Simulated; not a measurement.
## WO3 (Cmcm): what size, symmetry and threads cost in G0W0

How does the cost of G0W0 grow with the cell? The test case is WO3 (Cmcm).

Calculated with an electronic-structure code; G0W0 on LDA, plane waves, PAW.

## (1) The starting structure

It takes space group Cmcm (No. 63, orthorhombic). The conventional cell has a = 5.478 Å, b = 5.482 Å, c = 7.698 Å, α = 90.00°, β = 90.00°, γ = 90.00°. W has 6 O at 1.79 to 2.10 Å nearest. Nearest to O lie 2 W at 1.94 Å. Nearest to O lie 2 W at 1.79 to 2.10 Å. Farther neighbours and most contacts between anions are not listed.

The cell is the Materials Project's (PBE, PBE+U or r2SCAN) relaxed one; the ions were relaxed with LDA. Spin-orbit coupling is left out unless a step names it. The default PAW set here is soft_2. Its files were made with PBE.

## (2) 8 atoms (1×1×1 cells), 4×4×2 mesh

Now the one-shot GW correction: screening in the RPA, then the self-energy of the levels asked for.

Input file input.yaml:

```yaml
crystal:
  lattice:
    - [2.73908287, -2.74075247, 0.0]
    - [2.73908287, 2.74075247, 0.0]
    - [0.0, 0.0, 7.6975634]
  atoms:
    - { symbol: W, position: [0.5434317402, 0.4565682598, 0.75] }
    - { symbol: W, position: [0.4565682598, 0.5434317402, 0.25] }
    - { symbol: O, position: [0.5, 0.5, 0.5] }
    - { symbol: O, position: [0.5, 0.5, 0.0] }
    - { symbol: O, position: [0.4928953794, 0.0031858794, 0.25] }
    - { symbol: O, position: [0.9968141206, 0.5071046206, 0.25] }
    - { symbol: O, position: [0.5071046206, 0.9968141206, 0.75] }
    - { symbol: O, position: [0.0031858794, 0.4928953794, 0.75] }
kpoints:
  mp_grid: { grid: [4, 4, 2] }
hamiltonian:
  xc: lda
scf:
  occupations: { method: fixed }
gw:
  n_empty_bands: 121
  ecut_chi: 60.0
  qp_bands: [v1, c1]
  qp_kpoints: band_edges
  screening: { model: contour_deformation }
```

The run is started by

```
$ dft run input.yaml --threads 16 --pin off --max-ram 36864MiB --backend cpu --events-out ev --progress --plain --runs-dir out
```

Numbers of over 12 decimals in the logs are rounded to 6 here.

Output:

```text
Engine: dft, aarch64-unknown-linux-gnu
Pseudopotentials: kind: paw
Pseudopotential: W, paw, valence charge 14, recommended cutoff 420 eV (normal), W.paw
Pseudopotential: O, paw, valence charge 6, recommended cutoff 420 eV (normal), O.paw
Functional definition: SPW92
  exchange = slater_x
  correlation = pw_c
Crystal: 8 atoms, lattice volume = 115.573 Å³
Basis set: ecut = 420 eV, 2281 PW (Γ)
Bands: 40, of which v1, the nominal top of the filled ones, is band 32 counted from 1 (31 counted from 0)
Symmetry: 8 space group operations
Space group: Cmcm (ITA 63), of the structure as read, at distance tolerance 4.9e-5 Å
k-points: 14 of 32
Non-local potential: W, projectors of the file, l = 0: 3, l = 1: 2, l = 2: 2, l = 3: 1
Non-local potential: O, projectors of the file, l = 0: 2, l = 1: 2, l = 2: 1
PAW form: soft (Blöchl's): semilocal exchange-correlation on the pseudo side does not see the compensation charge
PAW frozen core: W, regenerated for the run's functional, and the local potential with it (the file was generated under x = pbe(κ = 0.804, μ = 0.219515), c = pbe(β = 0.066725))
PAW frozen core: O, regenerated for the run's functional, and the local potential with it (the file was generated under x = pbe(κ = 0.804, μ = 0.219515), c = pbe(β = 0.066725))
PAW one-centre angular grid: W, 590 points (default); XC on 64 Gauss nodes
PAW one-centre angular grid: O, 110 points (default); XC on 64 Gauss nodes
Initial density: superposition of atomic densities (neutral atoms: chi_scale 0, normalization atom), corrected by the library's trained network
Initial wavefunctions: pseudopotential atomic-orbital guess
Functional: x = slater, c = lda
SCF iter   1: F=—  HF=-23593.229474 eV  |F-HF|=—  |Δ(HF+E_count)|=         —  Δρ=1.99e-2  dr2=4.58e-1  ethr=1.77e-3  ⟨swp⟩=4.9  Hψ=2017  notcnv=0  defer=77
preconditioner: auto → Resta (q_TF=auto, 2.472 Å⁻¹)  ε∞=5.8  [insulator: Δε(μ)=0.702 eV  Ē_g=10.941 eV  n_scr=38 (ndim 8)  ℏωp=23.9 eV  f_vac=0.208  ε∞_Penn≈5.8]
SCF iter   2: F=—  HF=-23593.149193 eV  |F-HF|=—  |Δ(HF+E_count)|=   8.03e-2  Δρ=8.33e-3  dr2=6.40e-2  ethr=7.16e-4  ⟨swp⟩=2.0  Hψ=961  notcnv=0  defer=74
SCF iter   3: F=—  HF=-23593.136049 eV  |F-HF|=—  |Δ(HF+E_count)|=   1.31e-2  Δρ=2.20e-3  dr2=3.37e-3  ethr=1.00e-4  ⟨swp⟩=2.0  Hψ=816  notcnv=0  defer=84
SCF iter   4: F=—  HF=-23593.135369 eV  |F-HF|=—  |Δ(HF+E_count)|=   6.79e-4  Δρ=7.61e-4  dr2=6.58e-4  ethr=5.27e-6  ⟨swp⟩=2.6  Hψ=984  notcnv=0  defer=84
SCF iter   5: F=—  HF=-23593.135279 eV  |F-HF|=—  |Δ(HF+E_count)|=   9.06e-5  Δρ=2.56e-4  dr2=9.39e-5  ethr=1.03e-6  ⟨swp⟩=2.0  Hψ=824  notcnv=0  defer=49
SCF iter   6: F=—  HF=-23593.135311 eV  |F-HF|=—  |Δ(HF+E_count)|=   3.17e-5  Δρ=9.52e-5  dr2=2.10e-5  ethr=1.47e-7  ⟨swp⟩=2.6  Hψ=959  notcnv=0  defer=24
SCF iter   7: F=—  HF=-23593.135316 eV  |F-HF|=—  |Δ(HF+E_count)|=   5.41e-6  Δρ=4.23e-5  dr2=3.46e-6  ethr=3.28e-8  ⟨swp⟩=1.8  Hψ=686  notcnv=0  defer=24
SCF iter   8: F=-23593.135318 eV  HF=-23593.135318 eV  |F-HF|=7.87e-8  |Δ(HF+E_count)|=   1.90e-6  Δρ=5.89e-6  dr2=4.71e-8  ethr=1.56e-10  ⟨swp⟩=9.5  Hψ=2288  notcnv=0
SCF 1 converged in 8 iterations: F = -23593.135318 eV  dr2 = 4.71e-8
[...]
NSCF: frozen V_eff on 14 k-points
G₀W₀ screening: q 1/14
[... further progress lines ...]
NSCF: frozen V_eff on 1 k-points
NSCF: frozen V_eff on 1 k-points
SCF converged after 8 iterations
Free energy (F): -23593.135318 eV
Harris-Foulkes:  -23593.135318 eV  (|F-HF|=7.87e-8)
Internal energy: -23593.135318 eV  (E = F + TS)
E sigma→0 (E₀):  -23593.135318 eV
Fermi energy:    5.121173 eV
--- Per-component energies (eV) ---
  E_band       = -754.034144
  E_kinetic    = 1925.471368
  E_local      = -5558.242228  (includes V_loc(G=0)·N_el)
  E_nonlocal   = 305.824333
  E_hartree    = 2036.549475
  E_xc         = -954.451724
  E_vxc        = -1023.236186  (∫ρ·V_xc dr)
  E_paw        = -17498.916387  (= ΣΔE_a)
  E_vpaw       = -476.961388  (= ΣTr[D̂ρ^β])
  E_aug_tail   = 0.014954  (compensation charges beyond the density's cutoff)
  E_ewald      = -3850.532944
  E_core_change = 1.147835  (= ΣΔE_core)
  E_smearing   = -0.000000  (= −TS)
  E_closure    = 0.000000  (closes the sum)
  Σ components = -23593.135318   (vs F -23593.135318, Δ=0.00e0)
--- Band table (eV; the first three rows and the last of 14) ---
  k-point 0: bands = [... 28 lower, 3.7959, 3.9168, 4.1610, 4.1616, 6.1231, 6.3924, 7.1463, 7.2295, ... 4 higher]
  k-point 1: bands = [... 28 lower, 3.4898, 3.4898, 3.7575, 3.7575, 7.1801, 7.1801, 7.9764, 7.9764, ... 4 higher]
  k-point 2: bands = [... 28 lower, 3.8837, 3.8858, 4.1515, 4.4914, 6.2598, 7.7878, 8.0363, 8.1010, ... 4 higher]
  k-point 13: bands = [... 28 lower, 4.5885, 4.5885, 4.8552, 4.8552, 9.4872, 9.4872, 9.6504, 9.6504, ... 4 higher]
--- G₀W₀: contour deformation, 7 samples at zero and on the imaginary axis and 2 off it, 32 q-points, 121 empty bands' worth ---
  eigenvalues of the whole cell's RPA ε∞ on this k-mesh (on a slab, of 1 + 4πα/V) = 5.6856, 6.1690, 10.2869; static W/v taken at q = 0 is 0.136651
  bands read: the sum over 153 bands ends inside a degenerate multiplet in 7 slots, whose members it reads at an even weight; the widest, k=1: bands 153 to 154 (counted from 1) at 1/2 each
  gw.qp_kpoints: band_edges: 8 of 14 stored k-points solved, in 1 pass; an edge of the gap read off the rows below is read off those points alone
    valence top: of the k-points left out ik 10 came nearest to being solved in a further pass, in band 32 (counted from 1, as in the quasiparticle table): it holds the edge there only if its correction is more favourable than any solved in that band by at least 0.499 eV; those differ by 0.092 eV
    conduction bottom: of the k-points left out ik 10 came nearest to being solved in a further pass, in band 33 (counted from 1, as in the quasiparticle table): it holds the edge there only if its correction is more favourable than any solved in that band by at least 1.490 eV; those differ by 0.117 eV
    ik  band        ε_KS         Σx   Σc(E_QP)       V_xc       Z   E_QP_lin       E_QP  E_QP is
     0    32      4.1616   -25.5449     4.8616   -20.8192  0.6960     4.2970     4.2975  root
     0    33      6.1231   -15.2763    -3.8751   -20.4255  0.7696     7.4371     7.3972  root
     1    32      3.7575   -24.8434     4.9267   -19.9973  0.6784     3.8376     3.8380  root
     1    33      7.1801   -16.2559    -3.5215   -21.1275  0.7563     8.5803     8.5301  root
     2    32      4.4914   -25.4608     4.8457   -20.7364  0.6962     4.6122     4.6126  root
     2    33      6.2598   -15.4839    -3.7269   -20.4934  0.7665     7.5827     7.5424  root
     4    32      5.1025   -26.1375     4.8810   -21.4285  0.7026     5.2738     5.2745  root
     4    33      6.2676   -15.4408    -3.7784   -20.5102  0.7670     7.5998     7.5586  root
     8    32      5.1071   -26.1516     4.8858   -21.4377  0.7027     5.2783     5.2791  root
     8    33      7.7779   -16.6227    -3.8427   -21.8124  0.7441     9.1792     9.1249  root
     9    32      4.6331   -25.6704     4.9386   -20.8511  0.6972     4.7520     4.7524  root
     9    33      8.6539   -16.3227    -4.3906   -22.0813  0.7320    10.0911    10.0219  root
    12    32      5.1212   -26.1899     4.9087   -21.4501  0.7025     5.2894     5.2902  root
    12    33      8.9220   -16.9736    -4.3793   -22.7441  0.7208    10.3847    10.3132  root
    13    32      4.8552   -26.2059     4.8919   -21.4520  0.7040     4.9927     4.9932  root
    13    33      9.4872   -16.4755    -4.9137   -22.7783  0.7084    10.9398    10.8764  root
```

Elapsed: 8 s, on 16 threads of Arm Neoverse V2, shared host; peak memory 1.2 GiB.

In the SCF lines HF is the Harris–Foulkes energy and dr2 the Hartree energy of the density residual, in eV; the loop may stop once dr2 is under the threshold and the program's other checks hold. Hψ counts applications of the Hamiltonian.

Numbers from this step:

```yaml
bands_summed: 153
rpa_eps_infinity_on_this_mesh_eigenvalues: 5.686, 6.169, 10.29
plane_waves_in_the_screening_matrix: 117
q_points_in_the_mesh: 32
g0w0_gap_on_the_mesh: 2.107 eV
k_of_the_valence_top: -0.5, -0.5, 0
k_of_the_conduction_bottom: 0, 0, 0
starting_gap_on_the_mesh: 1.002 eV
z_at_the_valence_top: 0.7025
z_at_the_conduction_bottom: 0.7696
least_direct_g0w0_gap_on_the_computed_points: 2.284 eV
```

The gap on the mesh goes from 1.00 eV to 2.11 eV, a correction of +1.11 eV. Between the two edge states, bare exchange in place of the xc potential would open the gap by 9.89 eV, and correlation takes back 8.78 eV.

## (3) No symmetry, 4×4×2 mesh

Edit input.yaml of step 2 so:

```diff
@@ -14,2 +14,3 @@
     - { symbol: O, position: [0.0031858794, 0.4928953794, 0.75] }
+  symmetry: { detect: false }
 kpoints:
```

Output:

```text
[...]
Crystal: 8 atoms, lattice volume = 115.573 Å³
Basis set: ecut = 420 eV, 2281 PW (Γ)
Bands: 40, of which v1, the nominal top of the filled ones, is band 32 counted from 1 (31 counted from 0)
Symmetry: 1 space group operations
k-points: 20 of 32 (time reversal used)
[...]
4    33      6.2676   -15.4408    -3.7784   -20.5102  0.7670     7.5998     7.5586  root
[...]
18    32      5.1212   -26.1899     4.9087   -21.4501  0.7025     5.2894     5.2902  root
    18    33      8.9220   -16.9736    -4.3793   -22.7441  0.7208    10.3847    10.3132  root
    19    32      4.8552   -26.2059     4.8919   -21.4520  0.7040     4.9927     4.9932  root
    19    33      9.4872   -16.4755    -4.9137   -22.7783  0.7084    10.9398    10.8764  root
[key lines of the parts left out:]
SCF converged after 8 iterations
Free energy (F): -23593.135318 eV
Fermi energy:    5.121174 eV
```

Wall time 19 s (16 threads); peak memory 2.1 GiB; 3.8 min of CPU time.

This step gave:

```yaml
bands_summed: 153
rpa_eps_infinity_on_this_mesh_eigenvalues: 5.686, 6.169, 10.29
plane_waves_in_the_screening_matrix: 117
g0w0_gap_on_the_mesh: 2.107 eV
k_of_the_valence_top: -0.5, -0.5, 0
k_of_the_conduction_bottom: 0, 0, 0
starting_gap_on_the_mesh: 1.002 eV
least_direct_g0w0_gap_on_the_computed_points: 2.284 eV
```

Against the run with 4×4×2 mesh, 121 empty bands, screening to 60 eV, the gap moves by +0.000 eV.

## (4) 1 thread, 4×4×2 mesh

Edit input.yaml of step 3 so:

```diff
@@ -14,3 +14,2 @@
     - { symbol: O, position: [0.0031858794, 0.4928953794, 0.75] }
-  symmetry: { detect: false }
 kpoints:
```

The run is started by

```
$ dft run input.yaml --threads 1 --pin off --max-ram 36864MiB --backend cpu --events-out ev --progress --plain --runs-dir out
```

Output:

```text
[...]
Crystal: 8 atoms, lattice volume = 115.573 Å³
Basis set: ecut = 420 eV, 2281 PW (Γ)
Bands: 40, of which v1, the nominal top of the filled ones, is band 32 counted from 1 (31 counted from 0)
Symmetry: 8 space group operations
[...]
k-points: 14 of 32
[...]
4    33      6.2676   -15.4408    -3.7784   -20.5102  0.7670     7.5998     7.5586  root
[...]
12    32      5.1212   -26.1899     4.9087   -21.4501  0.7025     5.2894     5.2902  root
    12    33      8.9220   -16.9736    -4.3793   -22.7441  0.7208    10.3847    10.3132  root
    13    32      4.8552   -26.2059     4.8919   -21.4520  0.7040     4.9927     4.9932  root
    13    33      9.4872   -16.4755    -4.9137   -22.7783  0.7084    10.9398    10.8764  root
[key lines of the parts left out:]
SCF converged after 8 iterations
Free energy (F): -23593.135318 eV
Fermi energy:    5.121173 eV
```

Elapsed: 68 s, on 1 thread; peak memory 0.42 GiB.

(Unchanged from step 3.)

Against the run with 4×4×2 mesh, 121 empty bands, screening to 60 eV, the gap moves by +0.000 eV.

## (5) 2 threads, 4×4×2 mesh

input.yaml is that of step 4.

The run is started by

```
$ dft run input.yaml --threads 2 --pin off --max-ram 36864MiB --backend cpu --events-out ev --progress --plain --runs-dir out
```

Output:

```text
[...]
Crystal: 8 atoms, lattice volume = 115.573 Å³
Basis set: ecut = 420 eV, 2281 PW (Γ)
Bands: 40, of which v1, the nominal top of the filled ones, is band 32 counted from 1 (31 counted from 0)
Symmetry: 8 space group operations
[...]
k-points: 14 of 32
[...]
4    33      6.2676   -15.4408    -3.7784   -20.5102  0.7670     7.5998     7.5586  root
[...]
12    32      5.1212   -26.1899     4.9087   -21.4501  0.7025     5.2894     5.2902  root
    12    33      8.9220   -16.9736    -4.3793   -22.7441  0.7208    10.3847    10.3132  root
    13    32      4.8552   -26.2059     4.8919   -21.4520  0.7040     4.9927     4.9932  root
    13    33      9.4872   -16.4755    -4.9137   -22.7783  0.7084    10.9398    10.8764  root
[key lines of the parts left out:]
SCF converged after 8 iterations
Free energy (F): -23593.135318 eV
Fermi energy:    5.121173 eV
```

Wall time 36 s (2 threads); peak memory 0.45 GiB; 70 s of CPU time.

(Unchanged from step 3.)

Against the run with 4×4×2 mesh, 121 empty bands, screening to 60 eV, the gap moves by +0.000 eV.

## (6) 4 threads, 4×4×2 mesh

input.yaml is that of step 5.

The run is started by

```
$ dft run input.yaml --threads 4 --pin off --max-ram 36864MiB --backend cpu --events-out ev --progress --plain --runs-dir out
```

Output:

```text
[...]
Crystal: 8 atoms, lattice volume = 115.573 Å³
Basis set: ecut = 420 eV, 2281 PW (Γ)
Bands: 40, of which v1, the nominal top of the filled ones, is band 32 counted from 1 (31 counted from 0)
Symmetry: 8 space group operations
[...]
k-points: 14 of 32
[...]
4    33      6.2676   -15.4408    -3.7784   -20.5102  0.7670     7.5998     7.5586  root
[...]
12    32      5.1212   -26.1899     4.9087   -21.4501  0.7025     5.2894     5.2902  root
    12    33      8.9220   -16.9736    -4.3793   -22.7441  0.7208    10.3847    10.3132  root
    13    32      4.8552   -26.2059     4.8919   -21.4520  0.7040     4.9927     4.9932  root
    13    33      9.4872   -16.4755    -4.9137   -22.7783  0.7084    10.9398    10.8764  root
[key lines of the parts left out:]
SCF converged after 8 iterations
Free energy (F): -23593.135318 eV
Fermi energy:    5.121173 eV
```

The job ended after 20 s (4 threads; peak memory 0.57 GiB; 74 s of CPU time).

(Unchanged from step 3.)

Against the run with 4×4×2 mesh, 121 empty bands, screening to 60 eV, the gap moves by +0.000 eV.

## (7) 8 threads, 4×4×2 mesh

input.yaml is that of step 6.

The run is started by

```
$ dft run input.yaml --threads 8 --pin off --max-ram 36864MiB --backend cpu --events-out ev --progress --plain --runs-dir out
```

Output:

```text
[...]
Crystal: 8 atoms, lattice volume = 115.573 Å³
Basis set: ecut = 420 eV, 2281 PW (Γ)
Bands: 40, of which v1, the nominal top of the filled ones, is band 32 counted from 1 (31 counted from 0)
Symmetry: 8 space group operations
[...]
k-points: 14 of 32
[...]
4    33      6.2676   -15.4408    -3.7784   -20.5102  0.7670     7.5998     7.5586  root
[...]
12    32      5.1212   -26.1899     4.9087   -21.4501  0.7025     5.2894     5.2902  root
    12    33      8.9220   -16.9736    -4.3793   -22.7441  0.7208    10.3847    10.3132  root
    13    32      4.8552   -26.2059     4.8919   -21.4520  0.7040     4.9927     4.9932  root
    13    33      9.4872   -16.4755    -4.9137   -22.7783  0.7084    10.9398    10.8764  root
[key lines of the parts left out:]
SCF converged after 8 iterations
Free energy (F): -23593.135318 eV
Fermi energy:    5.121173 eV
```

Wall time 13 s (8 threads); peak memory 0.82 GiB.

(Unchanged from step 3.)

Against the run with 4×4×2 mesh, 121 empty bands, screening to 60 eV, the gap moves by +0.000 eV.

## (8) 16 atoms (2×1×1 cells), 2×4×2 mesh

Input file input.yaml:

```yaml
crystal:
  lattice:
    - [5.47816574, -5.48150494, 0.0]
    - [2.73908287, 2.74075247, 0.0]
    - [0.0, 0.0, 7.6975634]
  atoms:
    - { symbol: W, position: [0.2717158701, 0.4565682598, 0.75] }
    - { symbol: W, position: [0.2282841299, 0.5434317402, 0.25] }
    - { symbol: O, position: [0.25, 0.5, 0.5] }
    - { symbol: O, position: [0.25, 0.5, 0.0] }
    - { symbol: O, position: [0.2464476897, 0.0031858794, 0.25] }
    - { symbol: O, position: [0.4984070603, 0.5071046206, 0.25] }
    - { symbol: O, position: [0.2535523103, 0.9968141206, 0.75] }
    - { symbol: O, position: [0.0015929397, 0.4928953794, 0.75] }
    - { symbol: W, position: [0.7717158701, 0.4565682598, 0.75] }
    - { symbol: W, position: [0.7282841299, 0.5434317402, 0.25] }
    - { symbol: O, position: [0.75, 0.5, 0.5] }
    - { symbol: O, position: [0.75, 0.5, 0.0] }
    - { symbol: O, position: [0.7464476897, 0.0031858794, 0.25] }
    - { symbol: O, position: [0.9984070603, 0.5071046206, 0.25] }
    - { symbol: O, position: [0.7535523103, 0.9968141206, 0.75] }
    - { symbol: O, position: [0.5015929397, 0.4928953794, 0.75] }
kpoints:
  mp_grid: { grid: [2, 4, 2] }
hamiltonian:
  xc: lda
scf:
  occupations: { method: fixed }
gw:
  n_empty_bands: 242
  ecut_chi: 60.0
  qp_bands: [v1, c1]
  qp_kpoints: band_edges
  screening: { model: contour_deformation }
```

The run is started by

```
$ dft run input.yaml --threads 16 --pin off --max-ram 36864MiB --backend cpu --events-out ev --progress --plain --runs-dir out
```

Output:

```text
[...]
Crystal: 16 atoms, lattice volume = 231.147 Å³
Basis set: ecut = 420 eV, 4553 PW (Γ)
Bands: 80, of which v1, the nominal top of the filled ones, is band 64 counted from 1 (63 counted from 0)
Symmetry: 8 space group operations
[...]
k-points: 12 of 16
[...]
3    65      7.8961   -16.6754    -3.7899   -21.8079  0.7423     9.2935     9.2387  root
[...]
10    64      5.1071   -26.1516     4.8858   -21.4377  0.7027     5.2783     5.2790  root
    10    65      7.7778   -16.6226    -3.8427   -21.8124  0.7441     9.1792     9.1249  root
    11    64      4.6331   -25.6705     4.9386   -20.8511  0.6972     4.7520     4.7524  root
    11    65      8.6539   -16.3227    -4.3907   -22.0813  0.7320    10.0912    10.0218  root
[key lines of the parts left out:]
SCF converged after 8 iterations
Free energy (F): -47186.270636 eV
Fermi energy:    5.121161 eV
```

It took 41 s on 16 threads; peak memory 3.3 GiB; 9.4 min of CPU time.

Numbers from this step:

```
bands summed                                 : 306
RPA ε∞ on this mesh (eigenvalues)            : 5.686, 6.169, 10.29
plane waves in the screening matrix          : 233
G0W0 gap on the mesh                         : 2.107 eV
k of the valence top                         : 0, -0.5, 0
k of the conduction bottom                   : 0, 0, 0
starting gap on the mesh                     : 1.002 eV
least direct G0W0 gap on the computed points : 2.123 eV
```

The gap on the mesh goes from 1.00 eV to 2.11 eV, a correction of +1.11 eV. Between the two edge states, bare exchange in place of the xc potential would open the gap by 9.89 eV, and correlation takes back 8.78 eV.

(Continued in part 2 of 2.)

[Paths, hosts, dates, memory and timing lines, banners, echoed tables and standing remarks are left out of the program output.]

[Logs are printed without paths, hosts, clocks, repeated set-up lines and the standing remarks that a program may print on its own settings, such as how far it seeks lower states.]

[Runs of the session that timed out or met a known fault of the program may be left out.]

[Cells called generated may have been cut or substituted from an entry of the Crystallography Open Database or the Materials Project.]

[Hosts, paths, dates, database ids (printed as entryN), source tags and the programs' standing remarks are cut or masked in the printed files.]
